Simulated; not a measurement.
**TlBr (Pm-3m): the dielectric response by several routes**

Wanted: ε∞ of TlBr (Pm-3m) from perturbation theory, a sum over states and the RPA step of G0W0, with cost.

Main program and level: unnamed code; linear response on PBE, plane waves, PAW.

Report form: the programs' logs are mostly left out.

### Step 1. Starting point

It takes space group Pm-3m (No. 221, cubic). The conventional cell has a = 3.980 Å, b = 3.980 Å, c = 3.980 Å, α = 90.00°, β = 90.00°, γ = 90.00°. Tl has 8 Br at 3.45 Å nearest. Nearest to Br lie 8 Tl at 3.45 Å. Farther neighbours and most contacts between anions are not listed.

As a file:

```cif
data_structure
_symmetry_space_group_name_H-M 'P 1'
_symmetry_Int_Tables_number 1
_cell_length_a 3.9800
_cell_length_b 3.9800
_cell_length_c 3.9800
_cell_angle_alpha 90.000
_cell_angle_beta 90.000
_cell_angle_gamma 90.000
_cell_volume 63.04
loop_
_atom_site_label
_atom_site_type_symbol
_atom_site_fract_x
_atom_site_fract_y
_atom_site_fract_z
_atom_site_occupancy
Tl1 Tl 0.00000 0.00000 0.00000 1
Br2 Br 0.50000 0.50000 0.50000 1
```

The cell and positions come from the Crystallography Open Database and are kept as given unless a step says otherwise. Spin-orbit coupling is left out unless a step names it.

### Step 2. Response to a homogeneous field

ε∞ sets how strongly the crystal screens. Perturbation theory gives it with local fields and without a sum over empty bands.

This step: dielectric response by perturbation theory, PBE, plane waves, PAW; PAW set soft_1.

File input.yaml:

```yaml
crystal:
  lattice:
    - [3.98, 0.0, 0.0]
    - [0.0, 3.98, 0.0]
    - [0.0, 0.0, 3.98]
  atoms:
    - { symbol: Tl, position: [0.0, 0.0, 0.0] }
    - { symbol: Br, position: [0.5, 0.5, 0.5] }
kpoints:
  mp_grid: { grid: [6, 6, 6] }
hamiltonian:
  xc: pbe
  pseudopotentials: { kind: paw, paw: { folder: soft_1 } }
scf:
  occupations: { method: fixed }
dielectric: {}
```

Run with:

```sh
$ dft run input.yaml --threads 24 --pin off --max-ram 82944MiB --backend cuda --events-out ev --progress --plain --runs-dir out --devices 1 --max-vram 78GiB
```

Elapsed: 4.1 s, on 1 × NVIDIA GB200 (shared by 2 runs) with 24 threads of Arm Neoverse V2, shared host; peak memory 1.1 GiB.

This step gave:

```
stated error of ε∞ : 0.024
```

One over ε∞ averages 0.17, under the quarter of exact exchange in PBE0, which by this rule of thumb may open the gap too far.

High-frequency dielectric tensor:

```
6.03 0.00 0.00
0.00 6.03 0.00
0.00 0.00 6.03
```

Born effective charge (e), principal values of the symmetric part by kind of site:

| atom | atoms with these values | low | middle | high | mean |
| --- | --- | --- | --- | --- | --- |
| Tl1 | 1 | 2.11 | 2.11 | 2.11 | 2.11 |
| Br2 | 1 | -2.11 | -2.11 | -2.11 | -2.11 |

In full for Tl1:

```
2.11 0.00 0.00
0.00 2.11 0.00
0.00 0.00 2.11
```

### Step 3. Independent-particle spectrum

The independent-particle spectrum shows where the oscillator strength lies, before excitons and local fields.

This step: independent-particle optics on PBE, plane waves, PAW; PAW set soft_1.

Changes to input.yaml since step 2:

```diff
@@ -15,2 +15,4 @@
   occupations: { method: fixed }
-dielectric: {}
+  n_extra_bands: 43
+output:
+  optics: { e_range: [0, 25], de: 0.1, sigma: 0.2 }
```

Elapsed: 2.7 s, on 1 × NVIDIA GB200 (shared by 2 runs) with 24 threads; peak memory 1.4 GiB; 12 s of CPU time.

Numbers from this step:

```yaml
eps_infinity_without_local_fields_xx_yy_zz: 6.590, 6.590, 6.590
electrons_in_the_f_sum_xx_yy_zz: 21.28, 21.28, 21.28
bands_in_the_explicit_sum_the_static_value_is_completed_to_all_bands: 53
```

The sum gives ε∞ = 6.59 without local fields.

Independent particles, no local fields, Gaussian width 0.2 eV. ε₂, xx=yy=zz against photon energy; read off at these points:

```csv
photon energy (eV),"ε₂, xx=yy=zz"
1.0,0
2.0,0.465
3.0,2.83
4.0,7.33
4.8,14.1
5.0,13.3
6.0,5.50
7.0,3.87
8.0,1.62
9.0,2.85
9.5,3.29
10.0,2.06
11.0,1.20
12.0,1.41
13.0,1.55
14.0,1.37
15.0,1.23
16.0,1.21
17.0,0.538
18.0,0.465
19.0,0.514
20.0,0.319
21.0,0.354
22.0,0.312
23.0,0.399
24.0,0.402
25.0,0.426
```

The loss function, xx=yy=zz has structure finer than the step of the table below, so its rows give means over 0.5 eV, whole bins alone (the curve runs from 0 to 25 eV). Peaks (eV: height): 8.00: 0.611, 11.00: 0.828, 17.40: 2.16, 19.30: 1.79.

Independent particles, no local fields, Gaussian width 0.2 eV. The loss function, xx=yy=zz by photon energy; means over each step:

| photon energy (eV) | loss function, xx=yy=zz |
| --- | --- |
| 1.0 | 0 |
| 1.5 | 2.6e-4 |
| 2.0 | 0.00654 |
| 2.5 | 0.0142 |
| 3.0 | 0.0271 |
| 3.5 | 0.0359 |
| 4.0 | 0.0444 |
| 4.5 | 0.0561 |
| 5.0 | 0.0769 |
| 5.5 | 0.122 |
| 6.0 | 0.168 |
| 6.5 | 0.211 |
| 7.0 | 0.236 |
| 7.5 | 0.304 |
| 8.0 | 0.508 |
| 8.5 | 0.327 |
| 9.0 | 0.342 |
| 9.5 | 0.312 |
| 10.0 | 0.418 |
| 10.5 | 0.636 |
| 11.0 | 0.796 |
| 11.5 | 0.680 |
| 12.0 | 0.690 |
| 12.5 | 0.686 |
| 13.0 | 0.526 |
| 13.5 | 0.493 |
| 14.0 | 0.708 |
| 14.5 | 0.816 |
| 15.0 | 0.799 |
| 15.5 | 0.848 |
| 16.0 | 0.797 |
| 16.5 | 0.866 |
| 17.0 | 1.73 |
| 17.5 | 2.01 |
| 18.0 | 1.41 |
| 18.5 | 1.24 |
| 19.0 | 1.56 |
| 19.5 | 1.41 |
| 20.0 | 0.939 |
| 20.5 | 0.721 |
| 21.0 | 0.715 |
| 21.5 | 0.603 |
| 22.0 | 0.492 |
| 22.5 | 0.531 |
| 23.0 | 0.547 |
| 23.5 | 0.527 |
| 24.0 | 0.494 |
| 24.5 | 0.565 |

### Step 4. RPA screening from the G0W0 run

Now the one-shot GW correction: screening in the RPA, then the self-energy of the levels asked for. This step takes PAW set soft_1 files.

This step: G0W0 on PBE, plane waves, PAW; PAW set soft_1.

input.yaml, the sections that differ from step 3:

```yaml
kpoints:
  mp_grid: { grid: [4, 4, 4] }
scf:
  occupations: { method: fixed }
gw:
  n_empty_bands: 404
  ecut_chi: 200.0
  qp_bands: [v2, c2]
  qp_kpoints: band_edges
  screening: { model: contour_deformation }
# crystal, hamiltonian: as in step 3
# output: removed
```

Wall time 4.3 s (1 × NVIDIA GB200 (shared by 2 runs) with 24 threads); peak memory 1.5 GiB; 9.8 s of CPU time.

Numbers from this step:

```
bands summed                                 : 414
RPA ε∞ on this mesh (eigenvalues)            : 6.578, 6.578, 6.578
plane waves in the screening matrix          : 437
G0W0 gap on the mesh                         : 2.981 eV
k of the valence top                         : 0, 0, -0.5
k of the conduction bottom                   : 0, 0, -0.5
starting gap on the mesh                     : 1.855 eV
least direct G0W0 gap on the computed points : 2.981 eV
```

The gap on the mesh goes from 1.86 eV to 2.98 eV, a correction of +1.13 eV. Between the two edge states, bare exchange in place of the xc potential would open the gap by 5.75 eV, and correlation takes back 4.62 eV.

Mean over the mesh in bins of 0.25 1/Å. Static inverse dielectric function, diagonal against length of q+G:

length of q+G (Å⁻¹), static inverse dielectric function, diagonal and a bar from the least value:
```
     0.50      0.258 
     0.73      0.307 ##
     1.25      0.457 ########
     1.47      0.530 ###########
     1.73      0.589 ##############
     2.00      0.659 ################
     2.51      0.768 #####################
     2.77      0.808 ######################
     3.01      0.839 ########################
     3.50      0.886 ##########################
     3.74      0.904 ##########################
     4.00      0.920 ###########################
     4.25      0.933 ############################
     4.76      0.954 ############################
     4.99      0.961 #############################
     5.25      0.967 #############################
     5.75      0.977 #############################
     5.99      0.981 ##############################
     6.24      0.984 ##############################
     6.50      0.987 ##############################
     7.00      0.991 ##############################
     7.18      0.992 ##############################
```

### Step 5. The values together

Times are wall times on 1 × NVIDIA GB200 (shared by 2 runs) with 24 threads of Arm Neoverse V2, shared host, good to a factor of about two.

| method | mesh | ε∞, low | middle | high | mean | time |
| --- | --- | --- | --- | --- | --- | --- |
| perturbation theory (local fields and xc kernel) | 6×6×6 (response on 216 points) | 6.03 | 6.03 | 6.03 | 6.03 | 4.1 s |
| sum over states (no local fields) | 6×6×6 | 6.59 | 6.59 | 6.59 | 6.59 | 2.7 s |
| RPA with local fields, on the GW mesh | 4×4×4 | 6.58 | 6.58 | 6.58 | 6.58 | 4.3 s |

### Step 6. Results

```
perturbation theory (local fields and xc kernel) : 6.03, 6.03, 6.03
sum over states (no local fields)                : 6.59, 6.59, 6.59
RPA with local fields, on the GW mesh            : 6.58, 6.58, 6.58
```

What this shows: Mean Born effective charge: Tl1 2.11, Br2 -2.11 e. The ε₂, xx=yy=zz has its highest peak at 4.8 eV. Distinct peaks of the loss function, xx=yy=zz stand at 8.0, 11.0, 17.4 and 19.3 eV; the one at 17.4 eV is strongest. The sum without local fields gives 6.59 in the mean against 6.03 by perturbation theory; local fields lower ε∞ and the xc kernel gives part of it back, though the sum also carries the error of its own mesh. The RPA values on the 4×4×4 mesh average 1.09 times those of perturbation theory (means 6.58 and 6.03). Without the xc kernel RPA should lie a little lower; it lies higher here. Perturbation theory sums its response on a denser mesh of its own, so the coarser sum of the GW run is the likely cause. Ions are clamped, so the lattice part of the static constant is not in these numbers.

[Paths, hosts, dates, memory and timing lines, banners, echoed tables and standing remarks are left out of the program output.]

[Logs are printed without paths, hosts, clocks, repeated set-up lines and the standing remarks that a program may print on its own settings, such as how far it seeks lower states.]

[Runs of the session that timed out or met a known fault of the program may be left out.]

[Cells called generated may have been cut or substituted from an entry of the Crystallography Open Database or the Materials Project.]

[Hosts, paths, dates, database ids (printed as entryN), source tags and the programs' standing remarks are cut or masked in the printed files.]
